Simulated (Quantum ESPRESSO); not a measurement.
# Li2O (Fm-3m): from the cell to the phonon bands, part 2 of 6

How does Li2O (Fm-3m) vibrate, and is this structure a minimum?

Quantum ESPRESSO 7.5; DFT PBE, scalar-relativistic, plane waves, PseudoDojo norm-conserving pseudopotentials.

So far. Step 2 (A first look): A gap of 5.0 eV opens on this mesh, so the crystal is taken as an insulator; the start stands at 0.59 GPa. Step 4 (Ground state): The cell stands at -0.005 GPa, close enough for phonons.

## 5. Phonons on a q mesh

Linear response treats each wavevector in the unit cell, with no supercell; the 4×4×4 mesh fixes the range of the force constants to be had.

Contents of ph.in:

```
phonons
 &inputph
    prefix='x',
    outdir='./tmp',
    fildyn='x.dyn',
    tr2_ph=1.0d-18,
    epsil=.true.,
    ldisp=.true.,
    nq1=4,
    nq2=4,
    nq3=4,
 /
```

Launch:

```
OMP_NUM_THREADS=1 mpirun -n 4 ph.x -nk 4 -in ph.in > ph.out
```

Numbers of over 12 decimals in the logs are rounded to 6 here.

Log:

```text
[banners, grids, parts of the stress and lines that vanish by symmetry left out]
[banner, memory and clock lines left out]
Program PHONON v.7.5

[...]
Exchange-correlation= PBE
                           (   1   4   3   4   0   0   0)
[...]
(   8 q-points):
[...]
kinetic-energy cut-off    =      92.0000  Ry
     charge density cut-off    =     368.0000  Ry
     convergence threshold     =      1.0E-18
[...]
Exchange-correlation= PBE
                           (   1   4   3   4   0   0   0)
[...]
q = (   0.0000000   0.0000000   0.0000000 )
     49 Sym.Ops. (with q -> -q+G )
     G cutoff =  355.6340  (  19795 G-vectors)     FFT grid: ( 40, 40, 40)
     number of k points=    29
[...]
Mode symmetry, O_h (m-3m)  point group:
[...]
Dielectric constant
[...]
End of electric fields calculation
          Dielectric constant in cartesian axis
          (       2.903054718      -0.000000000       0.000000000 )
          (      -0.000000000       2.903054718      -0.000000000 )
          (      -0.000000000      -0.000000000       2.903054718 )
          Effective charges (d Force / dE) in cartesian axis without acoustic sum rule applied (asr)
           atom    1  Li    Mean Z*:        0.90613
      Ex  (        0.90613       -0.00000       -0.00000 )
      Ey  (       -0.00000        0.90613        0.00000 )
      Ez  (       -0.00000        0.00000        0.90613 )
           atom    2  Li    Mean Z*:        0.90613
      Ex  (        0.90613        0.00000        0.00000 )
      Ey  (        0.00000        0.90613        0.00000 )
      Ez  (        0.00000        0.00000        0.90613 )
           atom    3  O     Mean Z*:       -1.81200
      Ex  (       -1.81200        0.00000        0.00000 )
      Ey  (        0.00000       -1.81200        0.00000 )
      Ez  (        0.00000       -0.00000       -1.81200 )
          Effective charges Sum: Mean:        0.00027
[...]
Effective charges (d Force / dE) in cartesian axis with asr applied:
           atom    1  Li    Mean Z*:        0.90604
[...]
atom    2  Li    Mean Z*:        0.90604
[...]
atom    3  O     Mean Z*:       -1.81209
[...]
Representation #   1 modes #   1   2   3
[...]
End of self-consistent calculation
     Convergence has been achieved
     Representation #   2 modes #   4   5   6
[...]
End of self-consistent calculation
     Convergence has been achieved
     Representation #   3 modes #   7   8   9
[...]
End of self-consistent calculation
     Convergence has been achieved
[...]
Dielectric constant in cartesian axis
          (       2.903054718      -0.000000000       0.000000000 )
          (      -0.000000000       2.903054718      -0.000000000 )
          (      -0.000000000      -0.000000000       2.903054718 )
          Effective charges (d Force / dE) in cartesian axis without acoustic sum rule applied (asr)
           atom    1  Li    Mean Z*:        0.90613
      Ex  (        0.90613       -0.00000       -0.00000 )
      Ey  (       -0.00000        0.90613        0.00000 )
      Ez  (       -0.00000        0.00000        0.90613 )
           atom    2  Li    Mean Z*:        0.90613
      Ex  (        0.90613        0.00000        0.00000 )
      Ey  (        0.00000        0.90613        0.00000 )
      Ez  (        0.00000        0.00000        0.90613 )
           atom    3  O     Mean Z*:       -1.81200
      Ex  (       -1.81200        0.00000        0.00000 )
      Ey  (        0.00000       -1.81200        0.00000 )
      Ez  (        0.00000       -0.00000       -1.81200 )
          Effective charges Sum: Mean:        0.00027
[...]
Effective charges (d Force / dE) in cartesian axis with asr applied:
           atom    1  Li    Mean Z*:        0.90604
[...]
atom    2  Li    Mean Z*:        0.90604
[...]
atom    3  O     Mean Z*:       -1.81209
[...]
Effective charges (d P / du) in cartesian axis
[...]
q = (    0.000000000   0.000000000   0.000000000 )
[...]
freq (    1) =       0.104396 [THz] =       3.482274 [cm-1]
     freq (    2) =       0.104396 [THz] =       3.482274 [cm-1]
     freq (    3) =       0.104396 [THz] =       3.482274 [cm-1]
     freq (    4) =      12.764542 [THz] =     425.779303 [cm-1]
     freq (    5) =      12.764542 [THz] =     425.779303 [cm-1]
     freq (    6) =      12.764542 [THz] =     425.779303 [cm-1]
     freq (    7) =      15.638566 [THz] =     521.646408 [cm-1]
     freq (    8) =      15.638566 [THz] =     521.646408 [cm-1]
     freq (    9) =      15.638566 [THz] =     521.646408 [cm-1]
[...]
Mode symmetry, O_h (m-3m)  point group:
     freq (   1-   3) =          3.5  [cm-1]   --> T_1u G_15  G_4- I
     freq (   4-   6) =        425.8  [cm-1]   --> T_1u G_15  G_4- I
     freq (   7-   9) =        521.6  [cm-1]   --> T_2g G_25' G_5+ R
[...]
Mode symmetry, C_3v (3m)   point group:
[...]
Representation #   1 mode #   1
[...]
End of self-consistent calculation
     Convergence has been achieved
     Representation #   2 mode #   2
[...]
Convergence has been achieved
     Representation #   3 mode #   3
[...]
Convergence has been achieved
     Representation #   4 modes #   4   5
[...]
Convergence has been achieved
     Representation #   5 modes #   6   7
[...]
Convergence has been achieved
     Representation #   6 modes #   8   9
[...]
Convergence has been achieved
[...]
q = (   -0.176776695   0.176776695  -0.176776695 )
[...]
freq (    1) =       5.526121 [THz] =     184.331571 [cm-1]
     freq (    2) =       5.526121 [THz] =     184.331571 [cm-1]
     freq (    3) =       7.755868 [THz] =     258.707925 [cm-1]
     freq (    4) =      12.832911 [THz] =     428.059850 [cm-1]
     freq (    5) =      12.832911 [THz] =     428.059850 [cm-1]
[...]
Mode symmetry, C_3v (3m)   point group:
     freq (   1-   2) =        184.3  [cm-1]   --> E    L_3
     freq (   3-   3) =        258.7  [cm-1]   --> A_1  L_1
     freq (   4-   5) =        428.1  [cm-1]   --> E    L_3
     freq (   6-   7) =        499.5  [cm-1]   --> E    L_3
     freq (   8-   8) =        522.0  [cm-1]   --> A_1  L_1
     freq (   9-   9) =        655.4  [cm-1]   --> A_1  L_1
[...]
Mode symmetry, D_3d (-3m)  point group:
[...]
Representation #   1 mode #   1
[...]
Convergence has been achieved
     Representation #   2 modes #   2   3
[...]
Convergence has been achieved
[...]
Convergence has been achieved
[...]
Convergence has been achieved
[...]
Convergence has been achieved
[...]
q = (    0.353553391  -0.353553391   0.353553391 )
[...]
Mode symmetry, D_3d (-3m)  point group:
     freq (   1-   2) =        275.7  [cm-1]   --> E_u  L_3'
     freq (   3-   3) =        396.6  [cm-1]   --> A_2u L_2'
     freq (   4-   5) =        442.3  [cm-1]   --> E_g  L_3
     freq (   6-   7) =        456.1  [cm-1]   --> E_u  L_3'
     freq (   8-   8) =        557.2  [cm-1]   --> A_2u L_2'
     freq (   9-   9) =        559.1  [cm-1]   --> A_1g L_1
[...]
Mode symmetry, C_4v (4mm)  point group:
[...]
q = (    0.000000000   0.353553391   0.000000000 )
[...]
Mode symmetry, C_4v (4mm)  point group:
     freq (   1-   2) =        173.9  [cm-1]   --> E    G_5 D_5
     freq (   3-   3) =        327.7  [cm-1]   --> A_1  G_1 D_1
     freq (   4-   5) =        400.0  [cm-1]   --> E    G_5 D_5
     freq (   6-   6) =        400.8  [cm-1]   --> B_2  G_4 D_2'
     freq (   7-   8) =        549.7  [cm-1]   --> E    G_5 D_5
     freq (   9-   9) =        702.8  [cm-1]   --> A_1  G_1 D_1
[...]
Mode symmetry, C_s (m)     point group:
[...]
q = (    0.530330086  -0.176776695   0.530330086 )
[...]
Mode symmetry, C_s (m)     point group:
     freq (   1-   1) =        276.6  [cm-1]   --> A''
     freq (   2-   2) =        295.0  [cm-1]   --> A'
     freq (   3-   3) =        315.1  [cm-1]   --> A'
     freq (   4-   4) =        371.9  [cm-1]   --> A''
     freq (   5-   5) =        377.7  [cm-1]   --> A'
     freq (   6-   6) =        444.7  [cm-1]   --> A'
     freq (   7-   7) =        539.0  [cm-1]   --> A''
     freq (   8-   8) =        565.9  [cm-1]   --> A'
     freq (   9-   9) =        661.3  [cm-1]   --> A'
[...]
Mode symmetry, C_2v (mm2)  point group:
[...]
q = (    0.353553391   0.000000000   0.353553391 )
[...]
Mode symmetry, C_2v (mm2)  point group:
     freq (   1-   1) =        221.6  [cm-1]   --> B_2  D_4  S_4
     freq (   2-   2) =        285.6  [cm-1]   --> B_1  D_3  S_3
     freq (   3-   3) =        370.6  [cm-1]   --> A_1  D_1  S_1
     freq (   4-   4) =        399.9  [cm-1]   --> B_2  D_4  S_4
     freq (   5-   5) =        409.6  [cm-1]   --> A_2  D_2  S_2
     freq (   6-   6) =        444.9  [cm-1]   --> B_2  D_4  S_4
     freq (   7-   7) =        480.7  [cm-1]   --> B_1  D_3  S_3
     freq (   8-   8) =        582.3  [cm-1]   --> A_1  D_1  S_1
     freq (   9-   9) =        630.5  [cm-1]   --> A_1  D_1  S_1
[...]
Mode symmetry, D_4h(4/mmm) point group:
[...]
Convergence has been achieved
[...]
q = (    0.000000000  -0.707106781   0.000000000 )
[...]
freq (    8) =      17.269809 [THz] =     576.058806 [cm-1]
     freq (    9) =      21.472659 [THz] =     716.250798 [cm-1]
[...]
Mode symmetry, D_4h(4/mmm) point group:
     freq (   1-   1) =        217.9  [cm-1]   --> B_1u X_2' M_2'
     freq (   2-   3) =        263.0  [cm-1]   --> E_g  X_5  M_5
     freq (   4-   5) =        358.1  [cm-1]   --> E_u  X_5' M_5'
     freq (   6-   6) =        462.1  [cm-1]   --> A_2u X_4' M_4'
     freq (   7-   8) =        576.1  [cm-1]   --> E_u  X_5' M_5'
     freq (   9-   9) =        716.3  [cm-1]   --> A_1g X_1  M_1
[...]
Mode symmetry, D_2d (-42m) point group:
[...]
Convergence has been achieved
[...]
Convergence has been achieved
[...]
Convergence has been achieved
     Representation #   4 mode #   4
[...]
Convergence has been achieved
     Representation #   5 mode #   5
[...]
Convergence has been achieved
     Representation #   6 modes #   6   7
[...]
End of self-consistent calculation
     Convergence has been achieved
     Representation #   7 modes #   8   9
[...]
End of self-consistent calculation
     Convergence has been achieved
[...]
q = (   -0.353553391  -0.707106781   0.000000000 )
[...]
freq (    1) =       7.069848 [THz] =     235.824731 [cm-1]
     freq (    2) =       7.404079 [THz] =     246.973499 [cm-1]
     freq (    3) =      10.918916 [THz] =     364.215819 [cm-1]
     freq (    4) =      12.344451 [THz] =     411.766579 [cm-1]
[...]
freq (    8) =      18.822233 [THz] =     627.842125 [cm-1]
     freq (    9) =      19.477580 [THz] =     649.702131 [cm-1]
[...]
Mode symmetry, D_2d (-42m) point group:
     freq (   1-   1) =        235.8  [cm-1]   --> B_1  X_2  W_1'
     freq (   2-   2) =        247.0  [cm-1]   --> A_2  X_4  W_2'
     freq (   3-   3) =        364.2  [cm-1]   --> B_2  X_3  W_2
     freq (   4-   5) =        411.8  [cm-1]   --> E    X_5  W_3
     freq (   6-   7) =        453.0  [cm-1]   --> E    X_5  W_3
     freq (   8-   8) =        627.8  [cm-1]   --> B_2  X_3  W_2
     freq (   9-   9) =        649.7  [cm-1]   --> A_1  X_1  W_1
```

Wall time 30 min (4 MPI ranks of Arm Neoverse V1, shared host); 2 h of CPU time.

Numbers from this step:

* miss of the charge sum rule: 2.60e-4 e
* largest acoustic frequency at the zone centre before the sum rule: 3.48 cm⁻¹
* highest optical zone-centre mode (no LO-TO term): 521.6 cm⁻¹
* lowest optical zone-centre mode: 425.8 cm⁻¹
* mean high-frequency dielectric constant: 2.903
* largest Born charge in size (third of the trace): 1.812 e
* lowest mode on the q mesh (acoustic ones at the zone centre apart): 173.9 cm⁻¹

Frequencies (cm⁻¹) at each irreducible wavevector; negative means imaginary. Frequencies by wavevector:

```tsv
q (fractions)	star	mode 1	mode 2	mode 3	mode 4	mode 5	mode 6	mode 7	mode 8	mode 9
0 0 0	1	3.48	3.48	3.48	425.8	425.8	425.8	521.6	521.6	521.6
0 0 0.25	8	184.3	184.3	258.7	428.1	428.1	499.5	499.5	522	655.4
0 0 -0.5	4	275.7	275.7	396.6	442.4	442.4	456.1	456.1	557.2	559.1
0 0.25 0.25	6	173.9	173.9	327.7	400	400	400.8	549.7	549.7	702.8
0 0.25 -0.5	24	276.6	295	315.1	371.9	377.7	444.7	539	565.9	661.3
0 0.25 -0.25	12	221.6	285.6	370.6	399.9	409.6	444.9	480.7	582.3	630.5
0 -0.5 -0.5	3	217.9	263	263	358.1	358.1	462.1	576.1	576.1	716.2
0.25 -0.5 -0.25	6	235.8	247	364.2	411.8	411.8	453	453	627.8	649.7
```

Born charge (rows field, columns displacement), before the sum rule (e), principal values of the symmetric part by kind of site:

```tsv
atom	atoms with these values	low	middle	high	mean
Li1	2	0.91	0.91	0.91	0.91
O3	1	-1.81	-1.81	-1.81	-1.81
```

In full for O3:

```
-1.81  0.00  0.00
 0.00 -1.81  0.00
 0.00  0.00 -1.81
```

High-frequency dielectric tensor:

```
2.90 0.00 0.00
0.00 2.90 0.00
0.00 0.00 2.90
```

The acoustic modes at Γ come out as far as 3.5 cm⁻¹ from zero, where they should vanish, a small numerical error; the Born charges miss their sum rule by 2.6e-4 e, which is good.

## 6. Force constants in real space

The dynamical matrices of the mesh are Fourier-transformed to force constants in real space, after the long-range dipole part is taken out.

Contents of q2r.in:

```
 &input
    fildyn='x.dyn',
    zasr='simple',
    flfrc='x.fc',
 /
```

Launch:

```
q2r.x < q2r.in > q2r.out
```

Log:

```text
[banners, grids, parts of the stress and lines that vanish by symmetry left out]
[banner, memory and clock lines left out]
Program Q2R v.7.5

  reading grid info from file x.dyn0

  reading force constants from file x.dyn1
 macroscopic fields = T
   2.90305  -0.00000  -0.00000
  -0.00000   2.90305  -0.00000
[...]
na=            1
[...]
na=            2
[...]
na=            3
[...]
0.00000  -1.81200   0.00000
   0.00000  -0.00000  -1.81200
  alpha Ewald:   0.966397
  nqs=            1
 q=   0.00000000  0.00000000  0.00000000
  reading force constants from file x.dyn2
  alpha Ewald:   0.966397
  nqs=            8
 q=  -0.17677670  0.17677670 -0.17677670
[...]
reading force constants from file x.dyn7
  alpha Ewald:   0.966397
  nqs=            3
[...]
reading force constants from file x.dyn8
  alpha Ewald:   0.966397
  nqs=            6
[...]
q=  -0.70710678 -0.35355339 -0.00000000
 q=   0.00000000 -0.35355339 -0.70710678

      q-space grid ok, #points =   64

      fft-check warning: sum of imaginary terms = 7.346747E-09
```

The job ended after 0.5 s (1 thread).

## 7. Interpolated phonon bands

From the force constants any wavevector is cheap; points of the mesh come back as solved, but for the sum rule and, in polar crystals, the LO-TO term at Γ; the rest is interpolation.

Contents of matdyn.in:

```
 &input
    asr='simple',
    flfrc='x.fc',
    flfrq='x.freq',
    flvec='x.modes',
    q_in_band_form=.true.,
    q_in_cryst_coord=.true.,
 /
8
  0.0000000   0.0000000   0.0000000  12  ! GAMMA
  0.0000000   0.5000000   0.5000000  12  ! X
  0.0000000   0.6250000   0.3750000   1  ! U
 -0.3750000   0.3750000  -0.0000000  12  ! K
  0.0000000   0.0000000   0.0000000  12  ! GAMMA
  0.0000000   0.5000000  -0.0000000  12  ! L
 -0.2500000   0.5000000   0.2500000  12  ! W
  0.0000000   0.5000000   0.5000000   1  ! X
```

Launch:

```
matdyn.x -in matdyn.in > matdyn.out
```

Log:

```text
[banner, memory and clock lines left out]
Program MATDYN v.7.5

 mass for atomic type   1 not given; uses mass from file x.fc
 mass for atomic type   2 not given; uses mass from file x.fc
```

Wall time 0.51 s (1 thread).

Read from the output:

```
lowest frequency on the path : 0 cm⁻¹
```

Matdyn.x, sum rule simple. The phonon branches at the labelled points (cm⁻¹):

```tsv
point	branch 1	branch 2	branch 3	branch 4	branch 5	branch 6	branch 7	branch 8	branch 9
Γ	0	0	0	426	426	522	522	522	696
halfway	174	174	328	400	400	401	550	550	703
X	218	263	263	358	358	462	576	576	716
halfway	222	277	283	353	372	456	568	576	704
U	230	313	329	340	398	441	547	576	673
jump to K	230	313	329	340	398	441	547	576	673
halfway	185	235	307	402	454	455	482	560	652
Γ	0	0	0	426	426	522	522	522	696
halfway	184	184	259	428	428	500	500	522	655
L	276	276	396	442	442	456	456	557	559
halfway	289	298	334	373	422	458	482	593	621
W	236	247	364	412	412	453	453	628	650
halfway	225	257	328	361	375	450	543	592	693
X	218	263	263	358	358	462	576	576	716
```

The phonon branches as a text plot (rows in cm⁻¹):

```
    701 |****************           *****                     ***
    672 |                *       ***     ***                **
    642 |                 *******           ***        *****
    612 |                                      *     ***** ***
    582 |         **************                *  ****       ***
    552 |     ****      **      ***              ****         *
    522 |*****            ***      **************            *
    492 |   *                ** ****       ****     ***     *
    463 |    *      *****      ***             *************  ***
    433 |***  *   **     ******* ***********************   ***
    403 |   ******       ***********             ** *  ******
    373 |       ***** ***   ***                 *  ****   *******
    343 |            *******   *               *     *****   *  *
    313 |      * *       *  **  *             *      *        *
    284 |     *   *    **     *              *   *******       *
    254 |          ****        * *          *  **       *********
    224 |    *   ** *********** * *        * **           *******
    194 |       *              ***          *
    164 |   *  *                 ***      **
    134 |  * **                   **     **
    104 |   *                      **   **
     75 | **                        *   *
     45 | *                          **
     15 |*                             *
         Γ           X  U|K            Γ         L        W     X
```

All branches are real along the path.

## 8. Sums over the zone

Sums over the zone need many more wavevectors than were solved, so the interpolation is sampled on a dense mesh.

Contents of matdyn.in:

```
 &input
    asr='simple',
    flfrc='x.fc',
    dos=.true.,
    fldos='x.dos',
    nk1=17,
    nk2=17,
    nk3=17,
    deltaE=1.0,
 /
```

Launch:

```
matdyn.x -in matdyn.in > matdyn.out
```

Log:

```text
[banner, memory and clock lines left out]
Program MATDYN v.7.5

 mass for atomic type   1 not given; uses mass from file x.fc
 mass for atomic type   2 not given; uses mass from file x.fc
```

Elapsed: 19 s, on 1 thread.

This step gave:

| Property | Result |
| --- | --- |
| share of modes beyond 3i cm⁻¹ on the dense interpolated mesh | 0 |
| zero-point energy per atom | 78.4 meV |
| heat capacity at 300 K | 17.79 J/(mol atoms K) |
| vibrational entropy at 300 K | 12.97 J/(mol atoms K) |

The phonon density of states has structure finer than the step of the table below, so its rows give means over 20 cm⁻¹, whole bins alone (the curve runs from 0 to 716 cm⁻¹). Peaks (cm⁻¹: height): total 244.0: 0.0253, 340.0: 0.0207, 404.0: 0.0396, 444.0: 0.0391, 484.0: 0.0183, 576.0: 0.0212, 648.0: 0.0134; Li 244.0: 0.0199, 260.0: 0.0177, 408.0: 0.0181, 460.0: 0.0223, 484.0: 0.0166, 576.0: 0.0202, 648.0: 0.0115; O 280.0: 0.0102, 384.0: 0.0223, 404.0: 0.0223, 444.0: 0.0233.

Tetrahedra. The phonon density of states by wavenumber; means over each step; values in 1/cm⁻¹/cell:

```tsv
wavenumber (cm⁻¹)	total	Li	O
20	1.5e-5	6.5e-6	6.5e-6
40	1.0e-4	4.8e-5	5.5e-5
60	3.1e-4	1.4e-4	1.6e-4
80	6.4e-4	3.0e-4	3.4e-4
100	0.00101	4.7e-4	5.3e-4
120	0.00155	7.3e-4	8.2e-4
140	0.00219	0.00105	0.00114
160	0.00310	0.00152	0.00158
180	0.00425	0.00214	0.00212
200	0.00588	0.00308	0.00280
220	0.00970	0.00599	0.00371
240	0.0216	0.0166	0.00501
260	0.0217	0.0155	0.00623
280	0.0206	0.0118	0.00877
300	0.0178	0.00932	0.00851
320	0.00987	0.00560	0.00427
340	0.0181	0.00875	0.00931
360	0.0175	0.00684	0.0107
380	0.0318	0.0117	0.0200
400	0.0351	0.0151	0.0200
420	0.0241	0.0139	0.0102
440	0.0299	0.0142	0.0157
460	0.0198	0.0142	0.00558
480	0.0137	0.0126	0.00113
500	0.0144	0.0138	6.4e-4
520	0.0140	0.0139	1.6e-4
540	0.0160	0.0158	2.6e-4
560	0.0169	0.0162	7.3e-4
580	0.0190	0.0180	0.00102
600	0.0105	0.00985	6.8e-4
620	0.00792	0.00698	9.4e-4
640	0.0121	0.0104	0.00174
660	0.0117	0.00975	0.00199
680	0.0102	0.00803	0.00216
700	0.00612	0.00519	9.4e-4
```

Harmonic thermodynamic functions per atom, summed over the density of states scaled to three modes an atom; melting is ignored. Thermodynamic functions:

```tsv
T (K)	F_vib (meV/atom)	S (J/mol-atom/K)	C_V (J/mol-atom/K)
0	78.4	0	0
50	78.39	0.12	0.444
100	78.09	1.282	3.791
200	74.13	6.755	12.61
300	63.88	12.97	17.79
400	47.51	18.49	20.45
500	25.83	23.22	21.9
600	-0.4	27.3	22.76
700	-30.58	30.85	23.31
800	-64.21	33.99	23.68
900	-100.9	36.79	23.93
1000	-140.4	39.33	24.12
```

At 300 K the heat capacity has reached 71 % of the Dulong-Petit value.

(Part 2 of 6 ends here.)

[Host names and launcher messages were left out of these logs when they were recorded.]

[Logs are printed without paths, hosts, clocks, repeated set-up lines and the standing remarks that a program may print on its own settings, such as how far it seeks lower states.]

[Hosts, paths, dates, database ids (printed as entryN), source tags and the programs' standing remarks are cut or masked in the printed files.]
